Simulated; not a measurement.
# Magnetic state of EuAgP from several starts

Wanted: the moments of EuAgP and the energy of each order that was tried.

Calculated with an electronic-structure code; PBEsol with U = 4.8 eV on Eu f; plane-wave spin-polarised DFT, collinear, default PAW files, self-consistent single point.

Report form: the programs' logs are mostly left out.

In doubt: couplings from runs with rigid moments are approximate, which bears on exchange couplings and what follows from them.

### 1. The starting structure

The structure is hexagonal, space group P6_3/mmc (No. 194). Conventional cell: a = 4.395 Å, b = 4.395 Å, c = 8.057 Å, α = 90.00°, β = 90.00°, γ = 120.00°. Nearest to Eu lie 6 P at 3.24 Å and 6 Ag at 3.24 Å. Ag has 3 P at 2.54 Å and 6 Eu at 3.24 Å nearest. P has 3 Ag at 2.54 Å and 6 Eu at 3.24 Å nearest. Farther neighbours are not listed.

### 2. Run 1 (ferro ++)

The first start has every moment pointing the same way.

Input file input.yaml:

```yaml
crystal:
  lattice:
    - [4.395, 0.0, 0.0]
    - [-2.1975, 3.8061816496, 0.0]
    - [0.0, 0.0, 8.057]
  atoms:
    - { symbol: Eu, position: [0.0, 0.0, 0.0], spin: 7.0 }
    - { symbol: Eu, position: [0.0, 0.0, 0.5], spin: 7.0 }
    - { symbol: Ag, position: [0.3333333333, 0.6666666667, 0.75] }
    - { symbol: Ag, position: [0.6666666667, 0.3333333333, 0.25] }
    - { symbol: P, position: [0.3333333333, 0.6666666667, 0.25] }
    - { symbol: P, position: [0.6666666667, 0.3333333333, 0.75] }
magnetization:
  spin_polarized: true
kpoints:
  mp_grid: { grid: [12, 12, 6] }
hamiltonian:
  xc: pbesol
  hubbard:
    sites: [{ species: Eu, l: f, u_eff: 4.8 }]
    projectors: ortho-atomic
scf:
  occupations: { method: fermi_dirac, width: 0.15 }
  lower_state_search: "off"
checkpoint:
  write: ground.run
  compress: false
  write_wavefunctions: false
  write_every: 100000
```

Run with:

```
$ dft run input.yaml --threads 4 --pin off --max-ram 8192MiB --backend cpu --events-out ev --progress --plain --runs-dir out
```

It took 66 s on 4 threads of Arm Neoverse V1, shared host; peak memory 1.2 GiB.

Site moment by atom:

```csv
atom,site moment (μB)
Eu1,6.91
Eu2,6.91
Ag3,-0.01
Ag4,-0.01
P5,-0.06
P6,-0.06
```

The run ends ferromagnetic, with moments up to 6.91 μB.

### 3. Order 2, typed as antiferro +−

Now an order with opposed moments, at the same cutoff and smearing.

Changes to input.yaml since step 2:

```diff
@@ -7,3 +7,3 @@
     - { symbol: Eu, position: [0.0, 0.0, 0.0], spin: 7.0 }
-    - { symbol: Eu, position: [0.0, 0.0, 0.5], spin: 7.0 }
+    - { symbol: Eu, position: [0.0, 0.0, 0.5], spin: -7.0 }
     - { symbol: Ag, position: [0.3333333333, 0.6666666667, 0.75] }
@@ -29 +29,6 @@
   write_every: 100000
+output:
+  write_density: true
+  write_potential: true
+  elf: true
+  volumetric_format: npy
```

Elapsed: 90 s, on 4 threads; peak memory 1.5 GiB.

Site moment by atom:

```csv
atom,site moment (μB)
Eu1,6.91
Eu2,-6.91
Ag3,0.00
Ag4,0.00
P5,0.00
P6,0.00
```

The run ends antiferromagnetic, with moments up to 6.91 μB, 1.24 meV an atom above the first run in free energy.

Spin density in the ac plane at fractional y = 0.333, with atoms of Ag and P within 0.2 Å of it.

Ten even steps from '_' (-2.89 × 1e-2 e/Å³) to '@' (2.89 × 1e-2 e/Å³), each cell a mean:
```
##%%@@%%##****++++++++++++**
**##%%####**++++++++++++++**
**********++++++======++++++
++******++++++==------==++++
++++++++++++++==------====++
++++++++++++==============++
============++++++++++++++==
==============++**##**++====
----------====++++**++++====
--::::::----======++++====--
::......::----============--
::______::----==========----
::..__..::----==========----
--::::::------============--
------------================
====--======================
==================--========
============================
++++++++++++++++++**++++++++
++++++++++++++++++++++++++++
**********++++++++++++++++++
**######****++++++++++++++**
##%%%%%%##****++++++++++****
##@@@@@@##****++++++++++****
```
Columns run along a (4.4 Å), rows up along c (8.1 Å). Atoms in or near the plane, at fractional coordinates: Ag at (0.67, 0.25), P at (0.67, 0.75).

Valence density in the ac plane at fractional y = 0.333, with atoms of Ag and P within 0.2 Å of it. It is the smooth field of the valence electrons, not physical close to the nuclei.

Values in e/Å³, 24 rows by 14 columns, each cell a mean:
```
 0  0  0  0  0  0  0  0  0  0  0  0  0  0
 0  0  0  0  0  0  0  0  0  0  0  0  0  0
 0  0  0  0  0  0  0  0  0  0  0  0  0  0
 0  0  0  0  0  0  0  0  1  1  1  0  0  0
 0  0  0  0  0  0  0  1  1  0  1  1  0  0
 0  0  0  0  0  0  0  1  0  0  0  1  1  0
 0  0  0  0  0  0  0  1  0  0  0  1  1  0
 0  0  0  0  0  0  0  1  1  1  1  1  0  0
 0  0  0  0  0  0  0  0  0  0  0  0  0  0
 0  0  0  0  0  0  0  0  0  0  0  0  0  0
 0  0  0  0  0  0  0  0  0  0  0  0  0  0
 0  0  0  0  0  0  0  0  0  0  0  0  0  0
 0  0  0  0  0  0  0  0  0  0  0  0  0  0
 0  0  0  0  0  0  0  0  0  0  0  0  0  0
 0  0  0  0  0  0  0  0  0  1  0  0  0  0
 0  0  0  0  0  0  0  1  2  3  2  1  0  0
 0  0  0  0  0  0  0  2  7 11  8  3  1  0
 0  0  0  0  0  0  1  4 12 19 15  6  1  0
 0  0  0  0  0  0  1  3  9 15 12  5  1  0
 0  0  0  0  0  0  0  1  4  6  5  2  1  0
 0  0  0  0  0  0  0  0  1  1  1  0  0  0
 0  0  0  0  0  0  0  0  0  0  0  0  0  0
 0  0  0  0  0  0  0  0  0  0  0  0  0  0
 0  0  0  0  0  0  0  0  0  0  0  0  0  0
```
Columns run along a (4.4 Å), rows up along c (8.1 Å). Atoms in or near the plane, at fractional coordinates: Ag at (0.67, 0.25), P at (0.67, 0.75).

ELF in the ac plane at fractional y = 0.333, with atoms of Ag and P within 0.2 Å of it. It is the smooth field of the valence electrons, not physical close to the nuclei.

Ten even steps from '_' (0.01) to '@' (0.85), each cell a mean:
```
__......______::--==--::..__
____..____..::++##%%##**--..
..........::++%%@@@@@@%%**--
::::::::::==##@@@@@@@@@@%%++
--::::::--++%%%%++::==%%@@**
--::::::--**%%##::____**@@##
--::::::--++%%%%--__..##@@##
--::::::::++%%@@%%##%%@@%%**
::........--**@@@@@@@@@@##==
..________..==##%%@@%%##++::
__......____..--++++++==::__
__..::..______....::::..____
__......______..........____
____..______......::::....__
............::::::----::::..
----====--::::--==++==--::::
==++****==--::==**####++--::
==******++--::++%%@@%%**--::
==******++--::++##%%##**--::
--==++++==--::==++**++==::::
::::::::::::::::------::::::
..............::::::::::....
__......______..........____
__..::..________........____
```
Columns run along a (4.4 Å), rows up along c (8.1 Å). Atoms in or near the plane, at fractional coordinates: Ag at (0.67, 0.25), P at (0.67, 0.75).

### 4. Order 3, typed as antiferro q=(0,1/2,1/2) +−+−

Wavevectors q are in fractions of the reciprocal vectors of the first cell as typed.

This order needs a doubled cell of 12 atoms.

input.yaml, the sections that differ from step 3:

```yaml
crystal:
  lattice:
    - [4.395, 0.0, 0.0]
    - [-4.395, 7.6123632992, 0.0]
    - [-2.1975, 3.8061816496, 8.057]
  atoms:
    - { symbol: Eu, position: [0.0, 0.0, 0.0], spin: 7.0 }
    - { symbol: Eu, position: [0.0, 0.5, 0.0], spin: -7.0 }
    - { symbol: Eu, position: [0.0, 0.75, 0.5], spin: 7.0 }
    - { symbol: Eu, position: [0.0, 0.25, 0.5], spin: -7.0 }
    - { symbol: Ag, position: [0.3333333333, 0.9583333334, 0.75] }
    - { symbol: Ag, position: [0.3333333333, 0.4583333333, 0.75] }
    - { symbol: Ag, position: [0.6666666667, 0.0416666666, 0.25] }
    - { symbol: Ag, position: [0.6666666667, 0.5416666666, 0.25] }
    - { symbol: P, position: [0.3333333333, 0.2083333333, 0.25] }
    - { symbol: P, position: [0.3333333333, 0.7083333333, 0.25] }
    - { symbol: P, position: [0.6666666667, 0.7916666666, 0.75] }
    - { symbol: P, position: [0.6666666667, 0.2916666666, 0.75] }
kpoints:
  mp_grid: { grid: [12, 12, 12] }
# magnetization, hamiltonian, scf, checkpoint: as in step 3
# output: removed
```

Run time: 0.88 s. Hardware: 4 threads; peak memory 0.29 GiB.

The run ended with an error.

The program's message: “Error: memory limit exceeded: the `cold-start seed` phase of `preliminary scf` needs 8.37 GiB against the run's memory maximum of 8.00 GiB; largest carriers: wavefunctions 5.10 GiB, hubbard atomic tab …”

The program's reason: memory limit exceeded: the `cold-start seed` phase of `preliminary scf` needs 8.37 GiB against the run's memory maximum of 8.00 GiB.

### 5. Order 4, typed as antiferro q=(0,1/2,0) +−+−

A self-consistent run from these starting moments shows which magnetic state they lead to.

The cell is doubled to 12 atoms to hold this order.

input.yaml, the sections that differ from step 4:

```yaml
crystal:
  lattice:
    - [4.395, 0.0, 0.0]
    - [-4.395, 7.6123632992, 0.0]
    - [0.0, 0.0, 8.057]
  atoms:
    - { symbol: Eu, position: [0.0, 0.0, 0.0], spin: 7.0 }
    - { symbol: Eu, position: [0.0, 0.5, 0.0], spin: -7.0 }
    - { symbol: Eu, position: [0.0, 0.0, 0.5], spin: 7.0 }
    - { symbol: Eu, position: [0.0, 0.5, 0.5], spin: -7.0 }
    - { symbol: Ag, position: [0.3333333333, 0.3333333334, 0.75] }
    - { symbol: Ag, position: [0.3333333333, 0.8333333333, 0.75] }
    - { symbol: Ag, position: [0.6666666667, 0.1666666666, 0.25] }
    - { symbol: Ag, position: [0.6666666667, 0.6666666666, 0.25] }
    - { symbol: P, position: [0.3333333333, 0.3333333334, 0.25] }
    - { symbol: P, position: [0.3333333333, 0.8333333333, 0.25] }
    - { symbol: P, position: [0.6666666667, 0.1666666666, 0.75] }
    - { symbol: P, position: [0.6666666667, 0.6666666666, 0.75] }
kpoints:
  mp_grid: { grid: [12, 6, 6] }
# magnetization, hamiltonian, scf, checkpoint: as in step 4
```

Elapsed: 5.4 min, on 4 threads; peak memory 4.9 GiB.

The run ends antiferromagnetic, with moments up to 6.91 μB, 1.41 meV an atom above the first run in free energy.

### 6. Energies of the orders

Lowest of the starts tried; no proof of the ground state. Ranking, by row:

```csv
typed order,final state,order kept,energy over the lowest (meV an atom),energy (meV a magnetic atom),largest moment (μB),net moment (μB a cell),atoms
ferro ++,ferromagnetic,yes,0,0,6.909,14.02,6
antiferro +-,antiferromagnetic,yes,1.239,3.717,6.913,0,6
"antiferro q=(0,1/2,0) +-+-",antiferromagnetic,yes,1.409,4.226,6.91,0,12
```

### 7. Against a Heisenberg model

Couplings from a run on the lowest state (rigid moments), for some of the shells:

```csv
pair,distance (Å),mean J (meV),range within the shell (meV)
Eu–Eu,4.03,0.580,0
Eu–Eu,4.39,0.312,0
Eu–Eu,5.96,0.0238,0
Eu–Eu,7.61,-0.0231,0
Eu–Eu,8.06,0.0213,0
Eu–Eu,8.61,0.0339,0
Eu–Eu,8.79,0.0230,0
Eu–Eu,9.18,0.00111,0
```

With E = −Σ J e·e over ordered pairs, summed pair by pair out to 11.63 Å, the orders cost (meV a magnetic atom):

```csv
typed order,self-consistent,from the couplings
ferro ++,0.0,0.0
antiferro +-,3.7,3.8
"antiferro q=(0,1/2,0) +-+-",4.2,3.2
```

### 8. Results

```
lowest state found                : ferromagnetic (typed ferro ++)
largest site moment in that state : 6.91 μB
net moment a cell in that state   : 14.0 μB
next state                        : antiferromagnetic, 3.72 meV a magnetic atom higher
```

Of the runs that finished, the ferromagnetic state from the start «ferro ++» lies lowest, with moments up to 6.91 μB, 3.7 meV a magnetic atom below the next, an antiferromagnetic state. The moments on Eu change by no more than 1 % between the orders, so they keep their size. The couplings rank the orders otherwise than the self-consistent runs; why was not tested. Not in the ranking, since the run did not finish: «antiferro q=(0,1/2,1/2) +−+−». These are free energies at a smearing of 0.15 eV.

Caveats: Only free energies at a smearing of 0.15 eV are compared; with states at the Fermi level the differences shift at zero width. Only the starts of this study were tried, which is no proof of the ground state: further patterns and wavevectors are not in the ranking. The cell is a database entry; whether it is the phase that this substance takes at low temperature was not checked, so the results belong to this structure alone. The program's own search for lower states was off in the run that this rests on. The 4f shell is half filled, so it carries no orbital moment to first order.

[Logs and program files are shortened in this print: banners, set-up blocks, solver, clock and traceback lines can be left out without a mark of their own.]

[Logs are printed without paths, hosts, clocks, repeated set-up lines and the standing remarks that a program may print on its own settings, such as how far it seeks lower states.]

[Hosts, paths, dates, database ids (printed as entryN), source tags and the programs' standing remarks are cut or masked in the printed files.]

[Where a cell is said to come from a database of computed structures, the database is the Materials Project.]
